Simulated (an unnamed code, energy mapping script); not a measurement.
# Spin model of BaCoSO from collinear orders

Wanted: the magnetic order of BaCoSO, its couplings and an estimate of its ordering temperature, by PBE.

Calculated with the unnamed code; PBE; plane waves, collinear spin, no spin–orbit coupling.

In doubt: warnings of the run leave room for a lower electronic state (steps 2, 4, 5), so energies may not be the lowest and differences between runs may mislead.

**1. Starting point**

Symmetry: Cmcm, No. 63, orthorhombic system. The conventional cell has a = 4.035 Å, b = 12.914 Å, c = 6.180 Å, α = 90.00°, β = 90.00°, γ = 90.00°. Ba has 4 O at 2.93 Å and 5 S at 3.24 to 3.93 Å and 7 Co at 3.36 to 3.77 Å nearest. Nearest to Co lie 2 O at 1.97 Å and 2 S at 2.37 Å. Nearest to S lie 2 Co at 2.37 Å and 5 Ba at 3.24 to 3.93 Å. Nearest to O lie 2 Co at 1.97 Å and 4 Ba at 2.93 Å. Farther neighbours and most contacts between anions are not listed.

The cell comes from a database of computed structures, and need not be the one that the compound takes in experiment.

No correction acts on the open shell here, which makes this the cheap baseline.

**2. Run 1 (parallel; cell A, 8 atoms)**

The parallel order is the zero of energy for this cell and mesh.

File input.yaml:

```yaml
crystal:
  lattice:
    - [4.03542, 0.0, 0.0]
    - [0.0, 0.0, -6.179544]
    - [-2.01771, 6.456897, 0.0]
  atoms:
    - { symbol: Ba, position: [0.386378, 0.75, 0.772756] }
    - { symbol: Ba, position: [0.613622, 0.25, 0.227244] }
    - { symbol: Co, position: [0.094361, 0.75, 0.188722], spin: 3.0 }
    - { symbol: Co, position: [0.905639, 0.25, 0.811278], spin: 3.0 }
    - { symbol: S, position: [0.690433, 0.75, 0.380866] }
    - { symbol: S, position: [0.309567, 0.25, 0.619134] }
    - { symbol: O, position: [0.0, 0.5, 0.0] }
    - { symbol: O, position: [0.0, 0.0, 0.0] }
magnetization:
  spin_polarized: true
kpoints:
  mp_grid: { grid: [7, 4, 7] }
hamiltonian:
  xc: pbe
scf:
  occupations: { method: fermi_dirac, width: 0.05 }
output:
  eigenvalues: true
```

Started as:

```bash
dft run input.yaml --threads 8 --pin off --max-ram 14336MiB --backend cpu --events-out ev --progress --plain --runs-dir out
```

Numbers of over 12 decimals in the logs are rounded to 6 here.

The program printed:

```text
Engine: dft, aarch64-unknown-linux-gnu
Pseudopotentials: kind: paw
Pseudopotential: Ba, paw, valence charge 10, recommended cutoff 420 eV (normal), Ba.paw
Pseudopotential: Co, paw, valence charge 17, recommended cutoff 420 eV (normal), Co.paw
Pseudopotential: S, paw, valence charge 6, recommended cutoff 420 eV (normal), S.paw
Pseudopotential: O, paw, valence charge 6, recommended cutoff 420 eV (normal), O.paw
Functional definition: PBE
  parameter kappa = 0.804
  parameter beta = 0.066725
  exchange = pbe_x(kappa = kappa, mu = beta*pi^2/3)
  correlation = pbe_c(beta = beta)
Crystal: 8 atoms, lattice volume = 161.016 Å³
Basis set: ecut = 420 eV, 3155 PW (Γ)
Bands: 51, of which v1, the nominal top of the filled ones, is band 39 counted from 1 (38 counted from 0)
Symmetry: 8 space group operations
Space group: Cmcm (ITA 63), of the structure as read, at distance tolerance 5.4e-5 Å
Magnetic group: BNS 63.457 (UNI 555), of the structure as read, at distance tolerance 5.4e-5 Å
k-points: 48 of 196
Non-local potential: Ba, projectors of the file, l = 0: 3, l = 1: 2, l = 2: 2, l = 3: 2
Non-local potential: Co, projectors of the file, l = 0: 3, l = 1: 2, l = 2: 3, l = 3: 1
Non-local potential: S, projectors of the file, l = 0: 2, l = 1: 2, l = 2: 2
Non-local potential: O, projectors of the file, l = 0: 2, l = 1: 2, l = 2: 1
PAW form: soft (Blöchl's): semilocal exchange-correlation on the pseudo side does not see the compensation charge
PAW one-centre angular grid: Ba, 194 points (default); XC on 64 Gauss nodes
PAW one-centre angular grid: Co, 590 points (default); XC on 64 Gauss nodes
PAW one-centre angular grid: S, 110 points (default); XC on 64 Gauss nodes
PAW one-centre angular grid: O, 110 points (default); XC on 64 Gauss nodes
Initial density: superposition of atomic densities (chi_scale 0.1, normalization cell, long waves kept (reshape's long-wave potential 0.05 eV rms))
Starting moments: Σ|m| = 6 μB on 2 of 8 sites
Initial wavefunctions: pseudopotential atomic-orbital guess
Functional: x = pbe(κ = 0.804, μ = 0.219515), c = pbe(β = 0.066725)
SCF iter   1: F=—  HF=-25100.156270 eV  |F-HF|=—  |Δ(HF+E_count)|=         —  Δρ=5.14e-2 (↑4.33e-2 ↓5.14e-2)  dr2=2.15e1  dr2_m=2.69e-1  M=5.723 μB ∫|m|=6.000 μB  β_m=0.30  ethr=3.10e-3  ⟨swp⟩=10.4  Hψ=25410  notcnv=0  defer=1
Mixer restart at iter 1: flushing history
preconditioner: auto → Kerker (q_TF=auto, 2.418 Å⁻¹)  [metal: Δε(μ)=0.011 eV  Ē_g=9.538 eV  σ=0.050 eV  W_gap=0.05  n_scr=44 (ndim 8)  ℏωp=22.3 eV  f_vac=0.000  D(μ)=5.31/eV (n_scr^D=44)]
spin=Collinear: Kerker preconditioning applied to the charge; magnetization (m = ρ↑ − ρ↓) channel mixes plain (no charge-response kernel on spin).
SCF iter   2: F=—  HF=-25097.293417 eV  |F-HF|=—  |Δ(HF+E_count)|=    2.86e0  Δρ=2.19e-2 (↑1.55e-2 ↓2.19e-2)  dr2=4.82e0  dr2_m=1.58e-1  M=5.999 μB ∫|m|=6.165 μB  β_m=0.37  ethr=3.10e-3  ⟨swp⟩=3.5  Hψ=10200  notcnv=0  defer=265
SCF iter   3: F=—  HF=-25096.852449 eV  |F-HF|=—  |Δ(HF+E_count)|=   4.41e-1  Δρ=1.52e-2 (↑1.11e-2 ↓1.52e-2)  dr2=1.80e0  dr2_m=1.02e-1  M=6.000 μB ∫|m|=6.109 μB  β_m=0.59  ethr=3.10e-3  ⟨swp⟩=3.2  Hψ=7199  notcnv=0  defer=276
SCF iter   4: F=—  HF=-25096.995432 eV  |F-HF|=—  |Δ(HF+E_count)|=   1.43e-1  Δρ=8.73e-3 (↑5.45e-3 ↓8.73e-3)  dr2=1.60e-1  dr2_m=5.01e-2  M=5.998 μB ∫|m|=6.068 μB  β_m=0.80  ethr=2.30e-3  ⟨swp⟩=3.3  Hψ=9556  notcnv=0  defer=305
SCF iter   5: F=—  HF=-25097.015106 eV  |F-HF|=—  |Δ(HF+E_count)|=         —  Δρ=5.43e-3 (↑3.43e-3 ↓5.43e-3)  dr2=9.47e-2  dr2_m=2.49e-3  M=5.998 μB ∫|m|=6.059 μB  β_m=0.80  ethr=2.05e-4  ⟨swp⟩=2.9  Hψ=9996  notcnv=0  defer=306
Mixer restart at iter 5: flushing history
SCF iter   6: F=—  HF=-25097.030252 eV  |F-HF|=—  |Δ(HF+E_count)|=   1.51e-2  Δρ=7.40e-3 (↑7.12e-3 ↓7.40e-3)  dr2=1.83e-1  dr2_m=7.27e-4  M=5.999 μB ∫|m|=6.069 μB  β_m=0.45  ethr=1.21e-4  ⟨swp⟩=3.0  Hψ=10838  notcnv=0  defer=306
SCF iter   7: F=—  HF=-25097.002236 eV  |F-HF|=—  |Δ(HF+E_count)|=   2.80e-2  Δρ=2.41e-3 (↑2.28e-3 ↓2.41e-3)  dr2=2.35e-2  dr2_m=3.76e-4  M=5.999 μB ∫|m|=6.063 μB  β_m=0.79  ethr=1.21e-4  ⟨swp⟩=2.4  Hψ=9155  notcnv=0  defer=306
SCF iter   8: F=—  HF=-25097.003974 eV  |F-HF|=—  |Δ(HF+E_count)|=   1.74e-3  Δρ=5.39e-4 (↑5.39e-4 ↓4.98e-4)  dr2=1.73e-3  dr2_m=1.17e-4  M=5.999 μB ∫|m|=6.058 μB  β_m=0.79  ethr=3.02e-5  ⟨swp⟩=2.0  Hψ=9361  notcnv=0  defer=306
SCF iter   9: F=—  HF=-25097.003885 eV  |F-HF|=—  |Δ(HF+E_count)|=   8.89e-5  Δρ=4.21e-4 (↑2.65e-4 ↓4.21e-4)  dr2=4.66e-4  dr2_m=1.51e-5  M=5.999 μB ∫|m|=6.055 μB  β_m=0.87  ethr=2.21e-6  ⟨swp⟩=2.0  Hψ=8584  notcnv=0  defer=306
SCF iter  10: F=—  HF=-25097.004079 eV  |F-HF|=—  |Δ(HF+E_count)|=   1.94e-4  Δρ=3.57e-4 (↑2.17e-4 ↓3.57e-4)  dr2=3.57e-4  dr2_m=1.05e-5  M=5.999 μB ∫|m|=6.054 μB  β_m=0.94  ethr=5.97e-7  ⟨swp⟩=2.2  Hψ=7008  notcnv=0  defer=306
SCF iter  11: F=—  HF=-25097.004068 eV  |F-HF|=—  |Δ(HF+E_count)|=   1.09e-5  Δρ=3.42e-5 (↑3.34e-5 ↓3.42e-5)  dr2=9.15e-6  dr2_m=1.13e-7  M=5.999 μB ∫|m|=6.054 μB  β_m=0.97  ethr=4.57e-7  ⟨swp⟩=2.0  Hψ=6788  notcnv=0  defer=306
SCF iter  12: F=—  HF=-25097.004069 eV  |F-HF|=—  |Δ(HF+E_count)|=   8.51e-7  Δρ=2.85e-5 (↑1.86e-5 ↓2.85e-5)  dr2=3.17e-6  dr2_m=5.14e-8  M=5.999 μB ∫|m|=6.054 μB  β_m=0.98  ethr=1.17e-8  ⟨swp⟩=2.5  Hψ=8749  notcnv=0  defer=306
SCF iter  13: F=—  HF=-25097.004069 eV  |F-HF|=—  |Δ(HF+E_count)|=   1.92e-7  Δρ=8.90e-6 (↑3.76e-6 ↓8.90e-6)  dr2=3.45e-7  dr2_m=1.73e-8  M=5.999 μB ∫|m|=6.054 μB  β_m=0.99  ethr=4.06e-9  ⟨swp⟩=2.2  Hψ=7672  notcnv=0  defer=306
SCF iter  14: F=—  HF=-25097.004069 eV  |F-HF|=—  |Δ(HF+E_count)|=   1.65e-8  Δρ=3.74e-6 (↑1.90e-6 ↓3.74e-6)  dr2=4.97e-8  dr2_m=1.99e-9  M=5.999 μB ∫|m|=6.054 μB  β_m=1.00  ethr=4.42e-10  ⟨swp⟩=2.0  Hψ=8420  notcnv=0  defer=306
SCF iter  15: F=-25097.004069 eV  HF=-25097.004069 eV  |F-HF|=2.78e-8  |Δ(HF+E_count)|=   9.86e-9  Δρ=3.60e-6 (↑1.78e-6 ↓3.60e-6)  dr2=3.14e-8  dr2_m=1.44e-9  M=5.999 μB ∫|m|=6.054 μB  ethr=6.37e-11  ⟨swp⟩=11.3  Hψ=22216  notcnv=0
SCF 1 converged in 15 iterations: F = -25097.004069 eV  dr2 = 3.14e-8
  greatest PAW one-centre occupation: 1.003 electrons in one spin orbital (limit 2), on the Co atom at site 3 (counted from 0), in its partial waves of l = 1
WARN: an SCF from antiferromagnetic starting moments (0.00, 0.00, -3.00, 3.00, 0.00, 0.00, 0.00, 0.00 Bohr magnetons, atom by atom) was not made, by what the run has read of turns of its moments that order reads lower: the deck asks for what bars it, or types moments that do (magnetization.spin_polarized, in the input reference, names some of the keys), or the run goes by scf.lower_state_search: light, the default, which as a rule tries one only behind a close that has lost an order of both signs, or on which an open d or half-filled 4f shell of a PAW file has lost a moment that was set nearer to Hund's than to what is left; [rest of the remark cut]
SCF converged after 15 iterations
Magnetization: 5.9988 μB (41.9994 up, 36.0006 down)
Absolute magnetization: 6.0545 μB (∫|ρ↑−ρ↓|, with the PAW one-centre terms)
Spin contamination: 0.0377 ħ² per cell (⟨S²⟩ above its minimum at these occupations)
Per-site moments (μB) at R_I (Å): [(0.00158524, 1.210445), (0.00158524, 1.210445), (2.229062, 0.811646), (2.229062, 0.811646), (0.148935, 0.977057), (0.148935, 0.977057), (0.275706, 0.811646), (0.275706, 0.811646)]
Free energy (F): -25097.004069 eV
Harris-Foulkes:  -25097.004069 eV  (|F-HF|=2.78e-8)
Internal energy: -25096.976870 eV  (E = F + TS)
E sigma→0 (E₀):  -25096.990469 eV
Entropy (-TS):   -0.027199 eV (-3.400 meV/atom)
Fermi energy:    9.141861 eV
--- Per-component energies (eV) ---
  E_band       = -860.498292
  E_kinetic    = 1788.874412
  E_local      = -10836.952587  (includes V_loc(G=0)·N_el)
  E_nonlocal   = 1189.542725
  E_hartree    = 4585.234233
  E_xc         = -991.367977
  E_vxc        = -1038.492229  (∫ρ·V_xc dr)
  E_paw        = -15002.300413  (= ΣΔE_a)
  E_vpaw       = -1133.963489  (= ΣTr[D̂ρ^β])
  E_aug_tail   = 0.004991  (compensation charges beyond the density's cutoff)
  E_ewald      = -5830.012254
  E_smearing   = -0.027199  (= −TS)
  E_closure    = -0.000000  (closes the sum)
  Σ components = -25097.004069   (vs F -25097.004069, Δ=0.00e0)
--- Band table (eV; the first three rows and the last of 96) ---
  k-point 0 ↑: bands = [... 35 lower, 7.5259, 7.6563, 7.8581, 7.8750, 8.6278, 8.9212, 8.9433, 11.1358, ... 8 higher]
  k-point 1 ↑: bands = [... 35 lower, 7.5029, 7.6560, 7.9009, 7.9159, 8.5480, 8.8741, 8.9262, 11.3986, ... 8 higher]
  k-point 2 ↑: bands = [... 35 lower, 7.6550, 7.6573, 7.8500, 8.0679, 8.5062, 8.7462, 8.8835, 11.2008, ... 8 higher]
  k-point 47 ↓: bands = [... 35 lower, 8.8193, 9.4840, 9.4840, 9.6366, 9.6366, 9.8910, 9.8910, 13.2152, ... 8 higher]
```

It took 11 s on 8 threads of Arm Neoverse V2, shared host; peak memory 1.1 GiB.

Spin moment in the sphere by atom:

| atom | spin moment in the sphere (μB) |
| --- | --- |
| Ba1 | 0.00 |
| Ba2 | 0.00 |
| Co3 | 2.23 |
| Co4 | 2.23 |
| S5 | 0.15 |
| S6 | 0.15 |
| O7 | 0.28 |
| O8 | 0.28 |

The run ends ferromagnetic.

**3. Order 2: compensated +−, cell A of 8 atoms**

This order reverses 2 of the 2 neighbours at 3.94 Å, 0 of the 2 neighbours at 4.04 Å and 4 of the 4 neighbours at 5.46 Å, counted for an average magnetic atom.

input.yaml: that of step 2 with these lines changed.

```diff
@@ -9,3 +9,3 @@
     - { symbol: Co, position: [0.094361, 0.75, 0.188722], spin: 3.0 }
-    - { symbol: Co, position: [0.905639, 0.25, 0.811278], spin: 3.0 }
+    - { symbol: Co, position: [0.905639, 0.25, 0.811278], spin: -3.0 }
     - { symbol: S, position: [0.690433, 0.75, 0.380866] }
```

The program printed:

```text
[...]
Crystal: 8 atoms, lattice volume = 161.016 Å³
Basis set: ecut = 420 eV, 3155 PW (Γ)
Bands: 51, of which v1, the nominal top of the filled ones, is band 39 counted from 1 (38 counted from 0)
Symmetry: 4 space group operations
[...]
k-points: 48 of 196 (time reversal used)
[...]
Starting moments: Σ|m| = 6 μB on 2 of 8 sites
Starting magnetic order: antiferromagnet; an inversion exchanges its spin sublattices: spin-degenerate at every k-point
[...]
SCF iter   1: F=—  HF=-25100.022111 eV  |F-HF|=—  |Δ(HF+E_count)|=         —  Δρ=5.02e-2 (↑5.02e-2 ↓5.02e-2)  dr2=2.22e1  dr2_m=5.50e-1  M=-0.000 μB ∫|m|=5.228 μB  β_m=0.30  ethr=3.10e-3  ⟨swp⟩=8.1  Hψ=24254  notcnv=0  defer=54
[...]
SCF iter  16: F=-25097.158003 eV  HF=-25097.158003 eV  |F-HF|=2.99e-9  |Δ(HF+E_count)|=   2.14e-8  Δρ=1.44e-6 (↑1.01e-6 ↓1.44e-6)  dr2=8.09e-9  dr2_m=4.23e-10  M=-0.000 μB ∫|m|=5.054 μB  ethr=5.88e-11  ⟨swp⟩=11.4  Hψ=22115  notcnv=0
SCF 1 converged in 16 iterations: F = -25097.158003 eV  dr2 = 8.09e-9
[...]
SCF converged after 16 iterations
Magnetization: -0.0000 μB (39.0000 up, 39.0000 down)
Absolute magnetization: 5.0548 μB (∫|ρ↑−ρ↓|, with the PAW one-centre terms)
[...]
Per-site moments (μB) at R_I (Å): [(0.00390776, 1.210445), (-0.00390787, 1.210445), (2.055702, 0.811646), (-2.055712, 0.811646), (0.095715, 0.977057), (-0.095714, 0.977057), (9.005164134017942e-7, 0.811646), (9.00516413007138e-7, 0.811646)]
Free energy (F): -25097.158003 eV
[...]
Internal energy: -25097.145506 eV  (E = F + TS)
E sigma→0 (E₀):  -25097.151755 eV
Entropy (-TS):   -0.012497 eV (-1.562 meV/atom)
Fermi energy:    9.296892 eV
[...]
--- Band table (eV; the first three rows and the last of 96) ---
  k-point 0 ↑: bands = [... 35 lower, 8.2585, 8.3181, 8.7391, 8.7898, 10.2313, 10.4105, 10.5113, 11.2963, ... 8 higher]
  k-point 1 ↑: bands = [... 35 lower, 8.2138, 8.3385, 8.7666, 8.7896, 10.1597, 10.4065, 10.5207, 11.5765, ... 8 higher]
  k-point 2 ↑: bands = [... 35 lower, 8.1512, 8.3838, 8.7891, 8.8328, 10.0804, 10.4001, 10.5440, 11.3831, ... 8 higher]
  k-point 47 ↓: bands = [... 35 lower, 7.9295, 8.0254, 8.6585, 9.0633, 9.4623, 9.7462, 9.8663, 13.0801, ... 8 higher]
```

It took 19 s on 8 threads; peak memory 0.99 GiB; 2.4 min of CPU time.

Spin moment in the sphere by atom:

| atom | spin moment in the sphere (μB) |
| --- | --- |
| Ba1 | 0.00 |
| Ba2 | 0.00 |
| Co3 | 2.06 |
| Co4 | -2.06 |
| S5 | 0.10 |
| S6 | -0.10 |
| O7 | 0.00 |
| O8 | 0.00 |

The run ends antiferromagnetic, 80.64 meV a magnetic atom below the parallel order of its cell (energies taken at zero occupation width, not the printed F).

**4. Parallel start in cell B (16 atoms)**

A new cell needs its own zero of energy.

File input.yaml:

```yaml
crystal:
  lattice:
    - [0.0, 0.0, -6.179544]
    - [2.01771, -6.456897, 0.0]
    - [-8.07084, 0.0, 0.0]
  atoms:
    - { symbol: Ba, position: [0.75, 0.227244, 0.306811] }
    - { symbol: Ba, position: [0.75, 0.227244, 0.806811] }
    - { symbol: Ba, position: [0.25, 0.772756, 0.193189] }
    - { symbol: Ba, position: [0.25, 0.772756, 0.693189] }
    - { symbol: Co, position: [0.75, 0.811278, 0.4528195], spin: 3.0 }
    - { symbol: Co, position: [0.75, 0.811278, 0.9528195], spin: 3.0 }
    - { symbol: Co, position: [0.25, 0.188722, 0.0471805], spin: 3.0 }
    - { symbol: Co, position: [0.25, 0.188722, 0.5471805], spin: 3.0 }
    - { symbol: S, position: [0.75, 0.619134, 0.1547835] }
    - { symbol: S, position: [0.75, 0.619134, 0.6547835] }
    - { symbol: S, position: [0.25, 0.380866, 0.3452165] }
    - { symbol: S, position: [0.25, 0.380866, 0.8452165] }
    - { symbol: O, position: [0.5, 0.0, 0.5] }
    - { symbol: O, position: [0.5, 0.0, 0.0] }
    - { symbol: O, position: [0.0, 0.0, 0.5] }
    - { symbol: O, position: [0.0, 0.0, 0.0] }
magnetization:
  spin_polarized: true
kpoints:
  mp_grid: { grid: [4, 4, 4] }
hamiltonian:
  xc: pbe
scf:
  occupations: { method: fermi_dirac, width: 0.05 }
output:
  eigenvalues: true
```

The program printed:

```text
[...]
Crystal: 16 atoms, lattice volume = 322.032 Å³
Basis set: ecut = 420 eV, 6297 PW (Γ)
Bands: 101, of which v1, the nominal top of the filled ones, is band 78 counted from 1 (77 counted from 0)
Symmetry: 8 space group operations
[...]
k-points: 30 of 64
[...]
Starting moments: Σ|m| = 12 μB on 4 of 16 sites
[...]
k-point 0 ↑: bands = [... 74 lower, 7.6813, 7.7357, 7.8603, 7.8766, 8.0883, 8.3509, 8.4119, 8.6275, ... 19 higher]
  k-point 1 ↑: bands = [... 74 lower, 7.7331, 7.7690, 7.7805, 7.9112, 8.1485, 8.3011, 8.4049, 8.4321, ... 19 higher]
  k-point 2 ↑: bands = [... 74 lower, 7.7732, 7.7732, 7.9562, 7.9562, 8.0496, 8.0496, 8.2804, 8.2804, ... 19 higher]
  k-point 29 ↓: bands = [... 74 lower, 9.5797, 9.5797, 9.7390, 9.7390, 9.7390, 9.7390, 10.0571, 10.0571, ... 19 higher]
[key lines of the parts left out:]
SCF converged after 15 iterations
Magnetization: 11.9975 μB (83.9988 up, 72.0012 down)
Free energy (F): -50194.010526 eV
Fermi energy:    9.140941 eV
```

It took 27 s on 8 threads; peak memory 2.5 GiB.

The run ends ferromagnetic. For each magnetic atom its energy differs from the parallel run of the first cell by -0.99 meV, an error that one common reference would have brought in.

**5. Compensated +−−+ start in cell B (16 atoms)**

This order reverses 0 of the 2 neighbours at 3.94 Å, 2 of the 2 neighbours at 4.04 Å and 2 of the 4 neighbours at 5.46 Å, counted for an average magnetic atom.

input.yaml: that of step 4 with these lines changed.

```diff
@@ -11,4 +11,4 @@
     - { symbol: Co, position: [0.75, 0.811278, 0.4528195], spin: 3.0 }
-    - { symbol: Co, position: [0.75, 0.811278, 0.9528195], spin: 3.0 }
-    - { symbol: Co, position: [0.25, 0.188722, 0.0471805], spin: 3.0 }
+    - { symbol: Co, position: [0.75, 0.811278, 0.9528195], spin: -3.0 }
+    - { symbol: Co, position: [0.25, 0.188722, 0.0471805], spin: -3.0 }
     - { symbol: Co, position: [0.25, 0.188722, 0.5471805], spin: 3.0 }
```

The program printed:

```text
[...]
Crystal: 16 atoms, lattice volume = 322.032 Å³
Basis set: ecut = 420 eV, 6297 PW (Γ)
Bands: 101, of which v1, the nominal top of the filled ones, is band 78 counted from 1 (77 counted from 0)
Symmetry: 4 space group operations
[...]
k-points: 30 of 64
[...]
Starting moments: Σ|m| = 12 μB on 4 of 16 sites
[...]
k-point 0 ↑: bands = [... 74 lower, 8.5315, 8.6864, 9.0194, 9.2925, 9.3292, 9.4858, 9.4869, 10.3042, ... 19 higher]
  k-point 1 ↑: bands = [... 74 lower, 8.4395, 8.8148, 8.9728, 9.2566, 9.2909, 9.5112, 9.5358, 10.0771, ... 19 higher]
  k-point 2 ↑: bands = [... 74 lower, 8.4858, 8.9360, 8.9804, 9.1763, 9.2282, 9.5383, 9.5813, 9.9373, ... 19 higher]
  k-point 29 ↓: bands = [... 74 lower, 8.6966, 8.6966, 8.9103, 8.9103, 9.6708, 9.6708, 9.7261, 9.7261, ... 19 higher]
[key lines of the parts left out:]
SCF converged after 16 iterations
Magnetization: 0.0000 μB (78.0000 up, 78.0000 down)
Free energy (F): -50193.969062 eV
Fermi energy:    9.263580 eV
```

Wall time 20 s (8 threads); peak memory 2.5 GiB.

The run ends antiferromagnetic, 10.19 meV a magnetic atom above the parallel order of its cell (energies taken at zero occupation width, not the printed F).

**6. Run 5 (compensated +−+−; cell B, 16 atoms)**

This order reverses 2 of the 2 neighbours at 3.94 Å, 2 of the 2 neighbours at 4.04 Å and 2 of the 4 neighbours at 5.46 Å, counted for an average magnetic atom.

input.yaml: that of step 5 with these lines changed.

```diff
@@ -12,4 +12,4 @@
     - { symbol: Co, position: [0.75, 0.811278, 0.9528195], spin: -3.0 }
-    - { symbol: Co, position: [0.25, 0.188722, 0.0471805], spin: -3.0 }
-    - { symbol: Co, position: [0.25, 0.188722, 0.5471805], spin: 3.0 }
+    - { symbol: Co, position: [0.25, 0.188722, 0.0471805], spin: 3.0 }
+    - { symbol: Co, position: [0.25, 0.188722, 0.5471805], spin: -3.0 }
     - { symbol: S, position: [0.75, 0.619134, 0.1547835] }
```

The program printed:

```text
[...]
Crystal: 16 atoms, lattice volume = 322.032 Å³
Basis set: ecut = 420 eV, 6297 PW (Γ)
Bands: 101, of which v1, the nominal top of the filled ones, is band 78 counted from 1 (77 counted from 0)
Symmetry: 4 space group operations
[...]
k-points: 30 of 64
[...]
Starting moments: Σ|m| = 12 μB on 4 of 16 sites
[...]
k-point 0 ↑: bands = [... 74 lower, 8.5890, 8.9390, 8.9422, 9.1141, 9.7827, 10.0422, 10.1340, 10.1402, ... 19 higher]
  k-point 1 ↑: bands = [... 74 lower, 8.7048, 8.9082, 8.9533, 9.1165, 9.7512, 9.9443, 10.0354, 10.1017, ... 19 higher]
  k-point 2 ↑: bands = [... 74 lower, 8.8389, 8.8492, 8.9685, 9.1114, 9.7067, 9.7687, 9.9931, 10.1060, ... 19 higher]
  k-point 29 ↓: bands = [... 74 lower, 8.7637, 8.7637, 9.0748, 9.0748, 9.6763, 9.6763, 9.7713, 9.7713, ... 19 higher]
[key lines of the parts left out:]
SCF converged after 14 iterations
Magnetization: 0.0000 μB (78.0000 up, 78.0000 down)
Free energy (F): -50194.378254 eV
Fermi energy:    9.400191 eV
```

Wall time 19 s (8 threads); peak memory 2.5 GiB; 2.4 min of CPU time.

The run ends antiferromagnetic, 97.97 meV a magnetic atom below the parallel order of its cell (energies taken at zero occupation width, not the printed F).

(Part 1 of 2 ends here.)

[Logs and program files are shortened in this print: banners, set-up blocks, solver, clock and traceback lines can be left out without a mark of their own.]

[Logs are printed without paths, hosts, clocks, repeated set-up lines and the standing remarks that a program may print on its own settings, such as how far it seeks lower states.]

[Hosts, paths, dates, database ids (printed as entryN), source tags and the programs' standing remarks are cut or masked in the printed files.]

[Where a cell is said to come from a database of computed structures, the database is the Materials Project.]
